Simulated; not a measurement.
# Charge state 0 of F_i (8-fold void) in KF (Fm-3m)

One charge state (0) of a self-interstitial in KF (Fm-3m), run in a cell of 54 host atoms with 1 F put in.

Calculated with an electronic-structure code; plane-wave PAW DFT, PBEsol and HSE06; relaxation and single points of a defect supercell.

## Step 1: Starting point

The cell holds 55 atoms: 27 K and 28 F. Cell: a = 11.262 Å, b = 11.262 Å, c = 11.262 Å, α = 60.0°, β = 60.0°, γ = 60.0°. It derives from KF (space group Fm-3m). Nearest the centre at fractional (0.750, 0.750, 0.083): F55 at 0.00 Å, F54 at 2.30 Å, K49 at 2.30 Å, F32 at 2.30 Å, F44 at 2.30 Å, K13 at 2.30 Å, K37 at 2.30 Å, K51 at 2.30 Å.

Structure file:

```xyz
55
Lattice="0.0000 7.9632 7.9632 7.9632 0.0000 7.9632 7.9632 7.9632 0.0000" Properties=species:S:1:pos:R:3 pbc="T T T"
K     0.0000    0.0000    0.0000
F     2.6544    2.6544    2.6544
K     2.6544    2.6544    0.0000
F     5.3088    5.3088    2.6544
K     5.3088    5.3088    0.0000
F     7.9632    7.9632    2.6544
K     2.6544    0.0000    2.6544
F     5.3088    2.6544    5.3088
K     5.3088    2.6544    2.6544
F     7.9632    5.3088    5.3088
K     7.9632    5.3088    2.6544
F    10.6177    7.9632    5.3088
K     5.3088    0.0000    5.3088
F     7.9632    2.6544    7.9632
K     7.9632    2.6544    5.3088
F    10.6177    5.3088    7.9632
K    10.6177    5.3088    5.3088
F    13.2721    7.9632    7.9632
K     0.0000    2.6544    2.6544
F     2.6544    5.3088    5.3088
K     2.6544    5.3088    2.6544
F     5.3088    7.9632    5.3088
K     5.3088    7.9632    2.6544
F     7.9632   10.6177    5.3088
K     2.6544    2.6544    5.3088
F     5.3088    5.3088    7.9632
K     5.3088    5.3088    5.3088
F     7.9632    7.9632    7.9632
K     7.9632    7.9632    5.3088
F    10.6177   10.6177    7.9632
K     5.3088    2.6544    7.9632
F     7.9632    5.3088   10.6177
K     7.9632    5.3088    7.9632
F    10.6177    7.9632   10.6177
K    10.6177    7.9632    7.9632
F    13.2721   10.6177   10.6177
K     0.0000    5.3088    5.3088
F     2.6544    7.9632    7.9632
K     2.6544    7.9632    5.3088
F     5.3088   10.6177    7.9632
K     5.3088   10.6177    5.3088
F     7.9632   13.2721    7.9632
K     2.6544    5.3088    7.9632
F     5.3088    7.9632   10.6177
K     5.3088    7.9632    7.9632
F     7.9632   10.6177   10.6177
K     7.9632   10.6177    7.9632
F    10.6177   13.2721   10.6177
K     5.3088    5.3088   10.6177
F     7.9632    7.9632   13.2721
K     7.9632    7.9632   10.6177
F    10.6177   10.6177   13.2721
K    10.6177   10.6177   10.6177
F    13.2721   13.2721   13.2721
F     6.6360    6.6360   11.9449
```

The host's dielectric constants go in as inputs: 2.02 for the electrons alone, 6.21 with the ions, from a response run on this crystal (DFPT, PBEsol) at that run's own cell.

The cell's shortest repeat is 11.3 Å.

The total moment is held at 1 μB.

## Step 2: Relaxation, PBEsol

Random displacements of about 0.05 Å break the site symmetry at the start, so that the relaxation can reach a distorted minimum if there is one. Forces are taken at one point at (¼, ¼, ¼). The electron count is odd, so at least one spin is unpaired; this run locks the moment at 1 μB.

Contents of q0_M1.relax/input.yaml:

```yaml
crystal:
  lattice:
    - [0.0, 2.6544134, 2.6544134]
    - [2.6544134, 0.0, 2.6544134]
    - [2.6544134, 2.6544134, 0.0]
  atoms:
    - { symbol: K, position: [0.0, 0.0, 0.0] }
    - { symbol: F, position: [0.5, 0.5, 0.5] }
  supercell: [3, 3, 3]
  defects: [{ interstitial: { symbol: F, position: [0.75, 0.75, 0.083333] } }]
basis:
  ecutwfc: 420
  xc_grid: 2
hamiltonian:
  xc: pbesol
  pseudopotentials: { kind: paw, paw: { folder: soft_1 }, xc_functional: pbe }
kpoints:
  mp_grid: { grid: [1, 1, 1], shift: [0.25, 0.25, 0.25] }
magnetization:
  spin_polarized: true
  initial_magnetization: 1
  spin_locking: { lock_magnetization: hard }
scf:
  occupations: { method: fixed }
  max_iter: 80
output:
  forces: true
  charged_corrections:
    epsilon: 2.02
    static_epsilon: 6.21
    defect_position: [0.75, 0.75, 0.083333]
relax:
  f_tol: 0.02
  max_steps: 60
  random_displacement: { amplitude: 0.05, seed: 999 }
checkpoint:
  write: "../q0_M1.relax.run"
  compress: false
  write_wavefunctions: true
  write_every: 100000
```

Launch:

```console
$ dft run input.yaml --threads 8 --pin off --max-ram 18841MiB --backend cpu --events-out ev --progress --plain --runs-dir out
```

Numbers of over 12 decimals in the logs are rounded to 6 here.

Output:

```text
[... repeated set-up lines and file paths are left out, and long positions are rounded to six places ...]
Engine: dft, aarch64-unknown-linux-gnu
Pseudopotentials: kind: paw
Pseudopotential: K, paw, valence charge 9, recommended cutoff 420 eV (normal), soft_1/K.paw
Pseudopotential: F, paw, valence charge 7, recommended cutoff 420 eV (normal), soft_1/F.paw
Functional definition: PBEsol
  exchange = pbesol_x
  correlation = pbesol_c
Crystal: 55 atoms, lattice volume = 1009.949 Å³
Basis set: ecut = 420 eV, 19795 PW (Γ), exchange–correlation on 160×160×160 points (8 copies of the dense FFT grid, shifted against one another)
Bands: 275, of which v1, the nominal top of the filled ones, is band 220 counted from 1 (219 counted from 0)
Symmetry: 1 space group operations
k-points: 1
Non-local potential: K, projectors of the file, l = 0: 3, l = 1: 2, l = 2: 2
Non-local potential: F, projectors of the file, l = 0: 2, l = 1: 2, l = 2: 1
PAW form: soft (Blöchl's): semilocal exchange-correlation on the pseudo side does not see the compensation charge
PAW frozen core: K, regenerated for the run's functional, and the local potential with it (the file was generated under x = pbe(κ = 0.804, μ = 0.219515), c = pbe(β = 0.066725))
PAW frozen core: F, regenerated for the run's functional, and the local potential with it (the file was generated under x = pbe(κ = 0.804, μ = 0.219515), c = pbe(β = 0.066725))
PAW one-centre angular grid: K, 110 points (default); XC on 64 Gauss nodes
PAW one-centre angular grid: F, 110 points (default); XC on 64 Gauss nodes
Initial density: superposition of atomic densities (chi_scale 0.1, normalization cell, long waves kept (reshape's long-wave potential 0.40 eV rms))
Starting moments: Σ|m| = 1 μB on 55 of 55 sites
Initial wavefunctions: pseudopotential atomic-orbital guess
Functional: x = pbesol(κ = 0.804, μ = 0.123457), c = pbesol(β = 0.046)
SCF iter   1: F=—  HF=-63507.482511 eV  |F-HF|=—  |Δ(HF+E_count)|=         —  Δρ=1.13e-1 (↑1.09e-1 ↓1.13e-1)  dr2=4.81e2  dr2_m=6.09e-1  M=1.000 μB ∫|m|=1.063 μB  β_m=0.30  ethr=3.10e-3  ⟨swp⟩=6.0  Hψ=1608  notcnv=0  defer=106
preconditioner: auto → Resta (q_TF=auto, 2.375 Å⁻¹)  ε∞=3.3  [insulator: Δε(μ)=0.083 eV  Ē_g=14.987 eV  n_scr=258 (ndim 8)  ℏωp=22.9 eV  f_vac=0.000  ε∞_Penn≈3.3]
spin=Collinear: Resta preconditioning applied to the charge; magnetization (m = ρ↑ − ρ↓) channel mixes plain (no charge-response kernel on spin).
SCF iter   2: F=—  HF=-63420.549841 eV  |F-HF|=—  |Δ(HF+E_count)|=    8.69e1  Δρ=3.41e-2 (↑2.56e-2 ↓3.41e-2)  dr2=3.54e1  dr2_m=1.09e0  M=1.000 μB ∫|m|=1.069 μB  β_m=0.31  ethr=3.10e-3  ⟨swp⟩=3.0  Hψ=1217  notcnv=0  defer=105
SCF iter   3: F=—  HF=-63414.660388 eV  |F-HF|=—  |Δ(HF+E_count)|=    5.89e0  Δρ=2.27e-2 (↑1.51e-2 ↓2.27e-2)  dr2=1.31e1  dr2_m=7.63e-1  M=1.000 μB ∫|m|=1.099 μB  β_m=0.38  ethr=3.10e-3  ⟨swp⟩=2.5  Hψ=983  notcnv=0  defer=102
SCF iter   4: F=—  HF=-63412.735836 eV  |F-HF|=—  |Δ(HF+E_count)|=    1.92e0  Δρ=2.00e-2 (↑9.48e-3 ↓2.00e-2)  dr2=6.53e0  dr2_m=7.10e-1  M=1.000 μB ∫|m|=1.107 μB  β_m=0.46  ethr=3.00e-3  ⟨swp⟩=2.0  Hψ=961  notcnv=0  defer=107
SCF iter   5: F=—  HF=-63412.307524 eV  |F-HF|=—  |Δ(HF+E_count)|=   4.28e-1  Δρ=2.03e-2 (↑6.97e-3 ↓2.03e-2)  dr2=5.30e0  dr2_m=6.35e-1  M=1.000 μB ∫|m|=1.107 μB  β_m=0.42  ethr=1.49e-3  ⟨swp⟩=2.5  Hψ=980  notcnv=0  defer=105
SCF iter   6: F=—  HF=-63412.030330 eV  |F-HF|=—  |Δ(HF+E_count)|=   2.77e-1  Δρ=1.70e-2 (↑3.10e-3 ↓1.70e-2)  dr2=2.50e0  dr2_m=6.44e-1  M=1.000 μB ∫|m|=1.112 μB  β_m=0.43  ethr=1.21e-3  ⟨swp⟩=2.0  Hψ=841  notcnv=0  defer=107
SCF iter   7: F=—  HF=-63412.064695 eV  |F-HF|=—  |Δ(HF+E_count)|=   3.44e-2  Δρ=1.52e-2 (↑3.37e-3 ↓1.52e-2)  dr2=2.03e0  dr2_m=4.38e-1  M=1.000 μB ∫|m|=1.108 μB  β_m=0.34  ethr=5.70e-4  ⟨swp⟩=2.0  Hψ=977  notcnv=0  defer=107
SCF iter   8: F=—  HF=-63411.970879 eV  |F-HF|=—  |Δ(HF+E_count)|=   9.38e-2  Δρ=1.15e-2 (↑1.84e-3 ↓1.15e-2)  dr2=7.14e-1  dr2_m=3.06e-1  M=1.000 μB ∫|m|=1.105 μB  β_m=0.49  ethr=4.61e-4  ⟨swp⟩=2.0  Hψ=620  notcnv=0  defer=107
SCF iter   9: F=—  HF=-63412.024989 eV  |F-HF|=—  |Δ(HF+E_count)|=   5.41e-2  Δρ=1.08e-2 (↑1.09e-3 ↓1.08e-2)  dr2=7.84e-1  dr2_m=2.64e-1  M=1.000 μB ∫|m|=1.091 μB  β_m=0.46  ethr=1.63e-4  ⟨swp⟩=2.0  Hψ=868  notcnv=0  defer=107
SCF iter  10: F=—  HF=-63412.112288 eV  |F-HF|=—  |Δ(HF+E_count)|=   8.73e-2  Δρ=1.83e-2 (↑5.01e-4 ↓1.83e-2)  dr2=2.25e0  dr2_m=7.67e-1  M=1.000 μB ∫|m|=1.132 μB  β_m=0.36  ethr=1.63e-4  ⟨swp⟩=2.5  Hψ=732  notcnv=0  defer=107  recentre
SCF iter  11: F=—  HF=-63412.031432 eV  |F-HF|=—  |Δ(HF+E_count)|=   8.09e-2  Δρ=1.21e-2 (↑4.93e-4 ↓1.21e-2)  dr2=8.51e-1  dr2_m=3.35e-1  M=1.000 μB ∫|m|=1.096 μB  β_m=0.37  ethr=1.63e-4  ⟨swp⟩=2.0  Hψ=784  notcnv=0  defer=107
SCF iter  12: F=—  HF=-63412.032652 eV  |F-HF|=—  |Δ(HF+E_count)|=   1.22e-3  Δρ=7.09e-3 (↑4.64e-4 ↓7.09e-3)  dr2=3.17e-1  dr2_m=1.13e-1  M=1.000 μB ∫|m|=1.093 μB  β_m=0.32  ethr=1.63e-4  ⟨swp⟩=1.0  Hψ=454  notcnv=0  defer=96
SCF iter  13: F=—  HF=-63412.051366 eV  |F-HF|=—  |Δ(HF+E_count)|=   1.87e-2  Δρ=1.83e-2 (↑3.18e-4 ↓1.83e-2)  dr2=2.33e0  dr2_m=7.76e-1  M=1.000 μB ∫|m|=1.120 μB  β_m=0.32  ethr=7.21e-5  ⟨swp⟩=1.5  Hψ=455  notcnv=0  defer=106  recentre
SCF iter  14: F=—  HF=-63412.034513 eV  |F-HF|=—  |Δ(HF+E_count)|=   1.69e-2  Δρ=8.71e-3 (↑3.36e-4 ↓8.71e-3)  dr2=4.15e-1  dr2_m=1.75e-1  M=1.000 μB ∫|m|=1.086 μB  β_m=0.10  ethr=7.21e-5  ⟨swp⟩=1.5  Hψ=455  notcnv=0  defer=102
SCF iter  15: F=—  HF=-63412.034141 eV  |F-HF|=—  |Δ(HF+E_count)|=   3.72e-4  Δρ=5.87e-3 (↑3.30e-4 ↓5.87e-3)  dr2=1.09e-1  dr2_m=8.03e-2  M=1.000 μB ∫|m|=1.080 μB  β_m=0.70  ethr=7.21e-5  ⟨swp⟩=1.0  Hψ=521  notcnv=0  defer=100
SCF iter  16: F=—  HF=-63412.063408 eV  |F-HF|=—  |Δ(HF+E_count)|=   2.93e-2  Δρ=1.50e-2 (↑5.53e-4 ↓1.50e-2)  dr2=1.28e0  dr2_m=5.00e-1  M=1.000 μB ∫|m|=1.106 μB  β_m=0.44  ethr=2.48e-5  ⟨swp⟩=2.0  Hψ=842  notcnv=0  defer=107  recentre
SCF iter  17: F=—  HF=-63412.037517 eV  |F-HF|=—  |Δ(HF+E_count)|=   2.59e-2  Δρ=6.93e-3 (↑2.19e-4 ↓6.93e-3)  dr2=1.51e-1  dr2_m=1.12e-1  M=1.000 μB ∫|m|=1.080 μB  β_m=0.72  ethr=2.48e-5  ⟨swp⟩=2.5  Hψ=910  notcnv=0  defer=107
SCF iter  18: F=—  HF=-63412.045405 eV  |F-HF|=—  |Δ(HF+E_count)|=   7.89e-3  Δρ=6.51e-3 (↑2.12e-4 ↓6.51e-3)  dr2=2.44e-1  dr2_m=9.62e-2  M=1.000 μB ∫|m|=1.089 μB  β_m=0.80  ethr=2.48e-5  ⟨swp⟩=2.0  Hψ=718  notcnv=0  defer=107
SCF iter  19: F=—  HF=-63412.046709 eV  |F-HF|=—  |Δ(HF+E_count)|=   1.30e-3  Δρ=6.71e-3 (↑3.07e-4 ↓6.71e-3)  dr2=2.07e-1  dr2_m=1.03e-1  M=1.000 μB ∫|m|=1.086 μB  β_m=0.51  ethr=2.48e-5  ⟨swp⟩=2.0  Hψ=734  notcnv=0  defer=107
[...]
relax step   2: F+E_penalty+E_count = -63412.68882074 eV  Δ(F+E_penalty+E_count) = -6.383e-1 eV  max|allowed force component| = 2.743e-1 eV/Å  Δτ_max = 0.1947 Å  (23 SCF iters, dr2 threshold 3.55e-5 eV, accepted)
relax step   3: F+E_penalty+E_count = -63412.91030870 eV  Δ(F+E_penalty+E_count) = -2.215e-1 eV  max|allowed force component| = 3.208e-1 eV/Å  Δτ_max = 0.2000 Å  (12 SCF iters, dr2 threshold 4.70e-6 eV, accepted)
relax step   4: F+E_penalty+E_count = -63412.97044669 eV  Δ(F+E_penalty+E_count) = -6.014e-2 eV  max|allowed force component| = 1.400e-1 eV/Å  Δτ_max = 0.1944 Å  (9 SCF iters, dr2 threshold 1.36e-5 eV, accepted)
relax step   5: F+E_penalty+E_count = -63413.04442867 eV  Δ(F+E_penalty+E_count) = -7.398e-2 eV  max|allowed force component| = 5.484e-2 eV/Å  Δτ_max = 0.2000 Å  (9 SCF iters, dr2 threshold 3.73e-6 eV, accepted)
relax step   6: F+E_penalty+E_count = -63413.06432378 eV  Δ(F+E_penalty+E_count) = -1.990e-2 eV  max|allowed force component| = 6.137e-2 eV/Å  Δτ_max = 0.2000 Å  (10 SCF iters, dr2 threshold 4.62e-7 eV, accepted)
relax step   7: F+E_penalty+E_count = -63413.06612752 eV  Δ(F+E_penalty+E_count) = -1.804e-3 eV  max|allowed force component| = 9.792e-2 eV/Å  Δτ_max = 0.1966 Å  (10 SCF iters, dr2 threshold 5.78e-7 eV, accepted)
relax step   8: F+E_penalty+E_count = -63413.06192707 eV  Δ(F+E_penalty+E_count) = +4.200e-3 eV  max|allowed force component| = 1.279e-1 eV/Å  Δτ_max = 0.2000 Å  (9 SCF iters, dr2 threshold 9.59e-6 eV, rejected (line search))
relax step   9: F+E_penalty+E_count = -63413.07476821 eV  Δ(F+E_penalty+E_count) = -8.641e-3 eV  max|allowed force component| = 1.011e-2 eV/Å  Δτ_max = 0.0711 Å  (11 SCF iters, accepted)
SCF iter   1: F=—  HF=-63413.073766 eV  |F-HF|=—  |Δ(HF+E_count)|=         —  Δρ=1.20e-3 (↑3.75e-4 ↓1.20e-3)  dr2=7.63e-3  dr2_m=4.05e-3  M=1.000 μB ∫|m|=1.104 μB  β_m=0.30  ethr=2.94e-5  ⟨swp⟩=4.0  Hψ=1143  notcnv=0  defer=107
SCF iter   2: F=—  HF=-63413.073201 eV  |F-HF|=—  |Δ(HF+E_count)|=   5.66e-4  Δρ=8.25e-4 (↑2.70e-4 ↓8.25e-4)  dr2=3.08e-3  dr2_m=2.10e-3  M=1.000 μB ∫|m|=1.104 μB  β_m=0.59  ethr=1.74e-6  ⟨swp⟩=2.0  Hψ=863  notcnv=0  defer=107
SCF iter   3: F=—  HF=-63413.073488 eV  |F-HF|=—  |Δ(HF+E_count)|=   2.87e-4  Δρ=3.26e-4 (↑1.27e-4 ↓3.26e-4)  dr2=1.21e-3  dr2_m=1.84e-4  M=1.000 μB ∫|m|=1.104 μB  β_m=0.48  ethr=7.01e-7  ⟨swp⟩=2.0  Hψ=839  notcnv=0  defer=102
SCF iter   4: F=—  HF=-63413.073316 eV  |F-HF|=—  |Δ(HF+E_count)|=   1.72e-4  Δρ=6.27e-5 (↑6.27e-5 ↓6.26e-5)  dr2=3.73e-5  dr2_m=1.76e-5  M=1.000 μB ∫|m|=1.104 μB  β_m=0.57  ethr=2.75e-7  ⟨swp⟩=2.0  Hψ=836  notcnv=0  defer=100
SCF iter   5: F=—  HF=-63413.074830 eV  |F-HF|=—  |Δ(HF+E_count)|=   1.51e-3  Δρ=6.39e-5 (↑2.49e-5 ↓6.39e-5)  dr2=5.34e-5  dr2_m=6.63e-6  M=1.000 μB ∫|m|=1.104 μB  β_m=0.57  ethr=8.50e-9  ⟨swp⟩=2.0  Hψ=833  notcnv=0  defer=100
SCF iter   6: F=—  HF=-63413.074824 eV  |F-HF|=—  |Δ(HF+E_count)|=   6.44e-6  Δρ=7.04e-6 (↑7.04e-6 ↓5.69e-6)  dr2=7.79e-7  dr2_m=6.82e-8  M=1.000 μB ∫|m|=1.104 μB  β_m=0.61  ethr=8.50e-9  ⟨swp⟩=2.0  Hψ=802  notcnv=0  defer=100
SCF iter   7: F=—  HF=-63413.074824 eV  |F-HF|=—  |Δ(HF+E_count)|=   7.14e-8  Δρ=2.13e-6 (↑2.11e-6 ↓2.13e-6)  dr2=1.41e-7  dr2_m=2.22e-9  M=1.000 μB ∫|m|=1.104 μB  β_m=0.60  ethr=1.77e-10  ⟨swp⟩=2.0  Hψ=835  notcnv=0  defer=100
SCF iter   8: F=-63413.074824 eV  HF=-63413.074824 eV  |F-HF|=1.74e-8  |Δ(HF+E_count)|=   3.18e-8  Δρ=8.50e-7 (↑8.19e-7 ↓8.50e-7)  dr2=2.60e-8  dr2_m=3.87e-10  M=1.000 μB ∫|m|=1.104 μB  ethr=2.28e-11  ⟨swp⟩=3.0  Hψ=1382  notcnv=0
SCF 10 converged in 8 iterations: F = -63413.074824 eV  dr2 = 2.60e-8
relax step  10: F+E_penalty+E_count = -63413.07482403 eV  Δ(F+E_penalty+E_count) = -5.582e-5 eV  max|allowed force component| = 8.920e-3 eV/Å  Δτ_max = 0.0210 Å  (8 SCF iters, accepted)
NSCF: frozen V_eff on 1 k-points
the band table was solved once a step of the walk had ended and its energy, with any forces and stress, was formed, with the checks that follow a solve (2397 applications of the Hamiltonian). They found nothing against the state; [...]
SCF converged after 8 iterations
Stability checked in part: among states of this total moment the steps that led to this state did not find it unstable. No probe was made; neither looks for a lower state of another moment (fixed_total_moment; see scf.lower_state_search)
Magnetization: 1.0000 μB (220.0000 up, 219.0000 down)
Absolute magnetization: 1.1060 μB (∫|ρ↑−ρ↓|, with the PAW one-centre terms)
Spin contamination: 0.0023 ħ² per cell (⟨S²⟩ above its minimum at these occupations)
Per-site moments (μB) at R_I (Å): [(-1.485666470837281e-6, 1.079989), (0.00863104, 1.089089), (-2.463355102680979e-5, 1.089834), [... 52 left out ...]
Free energy (F): -63413.074824 eV
Harris-Foulkes:  -63413.074824 eV  (|F-HF|=1.74e-8)
Internal energy: -63413.074824 eV  (E = F + TS)
E sigma→0 (E₀):  -63413.074824 eV
Fermi energy:    1.551252 (↑ 1.551252, ↓ 1.547677) eV
--- Per-component energies (eV) ---
  E_band       = -3343.991673
  E_kinetic    = 12433.644406
  E_local      = -30366.347344  (includes V_loc(G=0)·N_el)
  E_nonlocal   = 2812.932171
  E_hartree    = 10910.094610
  E_xc         = -5766.727505
  E_vxc        = -7215.241820  (∫ρ·V_xc dr)
  E_paw        = -26113.297967  (= ΣΔE_a)
  E_vpaw       = -2829.186990  (= ΣTr[D̂ρ^β])
  E_aug_tail   = 0.019381  (compensation charges beyond the density's cutoff)
  E_ewald      = -27327.493872
  E_core_change = 4.101297  (= ΣΔE_core)
  E_smearing   = -0.000000  (= −TS)
  E_closure    = 0.000000  (closes the sum)
  Σ components = -63413.074824   (vs F -63413.074824, Δ=0.00e0)
--- Forces (eV/Å), atoms counted from 1 ---
  atom   1  K      0.00280865     0.00264520     0.00289415
  atom   2  F     -0.00106007     0.00152346     0.00067714
  [... 10 atoms left out ...]
  atom  13  K      0.00231843     0.00641138     0.00220405
  [... 18 atoms left out ...]
  atom  32  F      0.00706796    -0.00891952    -0.00033172
  [... 4 atoms left out ...]
  atom  37  K     -0.00092448    -0.00002989     0.00260266
  [... 6 atoms left out ...]
  atom  44  F      0.00544897    -0.00320415     0.00221311
  [... 3 atoms left out ...]
  atom  48  F     -0.00077435     0.00116037     0.00047473
  atom  49  K     -0.00121231    -0.00143472    -0.00046023
  atom  50  F      0.00135753    -0.00214547    -0.00023341
  atom  51  K     -0.00883537    -0.00299838     0.00188710
  [... 2 atoms left out ...]
  atom  54  F      0.00175100     0.00248118    -0.00254646
  atom  55  F     -0.00881069     0.00812610    -0.00450009
  max |Σ_I F_I| component: 1.62e-4 eV/Å
--- Band table (eV) ---
  k-point 0 ↑: bands = ["-24.4270", "-24.3218", "-24.2881", "-24.2731", [... 267 left out ...] "12.1377", "12.1790", "12.3332", "12.3945"]
  k-point 0 ↓: bands = ["-24.4270", "-24.3215", "-24.2882", "-24.2731", [... 267 left out ...] "12.1425", "12.1848", "12.3346", "12.3990"]
--- Relaxed structure (10 steps of the walk, 9 accepted, 0 SCFs on fresh bases) ---
  F+E_penalty+E_count = -63413.07482403 eV   max|allowed force component| = 8.920e-3 eV/Å
  atoms:
    - { symbol: K, position: [-0.000367, -0.000730, 0.001032] }
    - { symbol: F, position: [0.169544, 0.165916, 0.164998] }
    [... 10 atoms left out ...]
    - { symbol: K, position: [-0.012164, 0.669637, 0.003815] }
    [... 18 atoms left out ...]
    - { symbol: F, position: [0.490677, 0.845179, 0.165022] }
    [... 4 atoms left out ...]
    - { symbol: K, position: [0.671870, -0.011962, 0.002889] }
    [... 6 atoms left out ...]
    - { symbol: F, position: [0.875421, 0.460223, 0.164858] }
    [... 3 atoms left out ...]
    - { symbol: F, position: [0.838942, 0.496025, 0.824212] }
    - { symbol: K, position: [0.659634, 0.672318, -0.037175] }
    - { symbol: F, position: [0.833977, 0.836444, 0.175075] }
    - { symbol: K, position: [0.659251, 0.672549, 0.371187] }
    [... 2 atoms left out ...]
    - { symbol: F, position: [0.833853, 0.836750, 0.819889] }
    - { symbol: F, position: [0.711821, 0.655087, 0.149520] }
```

Run time: 3 min. Hardware: 8 threads of Arm Neoverse V2, shared host; peak memory 3.1 GiB; 23 min of CPU time.

Relaxation path:

```csv
step,energy less that of the first step (eV),largest force component (eV/Å)
1,0.0000,0.7541
2,-0.6383,0.2743
3,-0.8598,0.3208
4,-0.9199,0.1400
5,-0.9939,0.0548
6,-1.0138,0.0614
7,-1.0156,0.0979
8,-1.0114,0.1279
9,-1.0243,0.0101
10,-1.0243,0.0089
```

Relaxation step 8 was tried and not accepted.

The atoms that moved most (Å, from the sites as typed, ahead of the random displacement, the mean shift of all atoms taken out):

```csv
atom,dx,dy,dz,length
F55,-0.220,0.223,-1.059,1.104
F44,-0.323,0.321,0.020,0.455
K51,0.357,0.243,-0.011,0.432
K49,-0.242,-0.352,-0.010,0.427
F34,0.164,-0.009,0.016,0.165
F36,0.007,-0.160,0.016,0.161
K9,0.013,0.138,0.025,0.141
K7,-0.137,-0.015,0.026,0.140
```

The largest force component ends at 0.0089 eV/Å, within the tolerance of 0.02 eV/Å. The energy fell by 1.02 eV, counted from the randomly displaced start.

Neighbours of F55 at the end:

```
atom  distance (Å)
 F44         2.034
 F32         2.329
 K49         2.349
 K51         2.349
 K13         2.743
 K37         3.139
 F50         3.153
 F54         3.158
 K45         3.182
```

[end of part 1 of 3]

[Logs are printed without paths, hosts, clocks, repeated set-up lines and the standing remarks that a program may print on its own settings, such as how far it seeks lower states.]

[Hosts, paths, dates, database ids (printed as entryN), source tags and the programs' standing remarks are cut or masked in the printed files.]

[A defect's name tells the site on which it was built; relaxed atoms can leave that site.]

[For some hosts the program warned that the k-mesh of the response run may be too coarse for force constants and the static dielectric constant; such warnings are not shown here.]
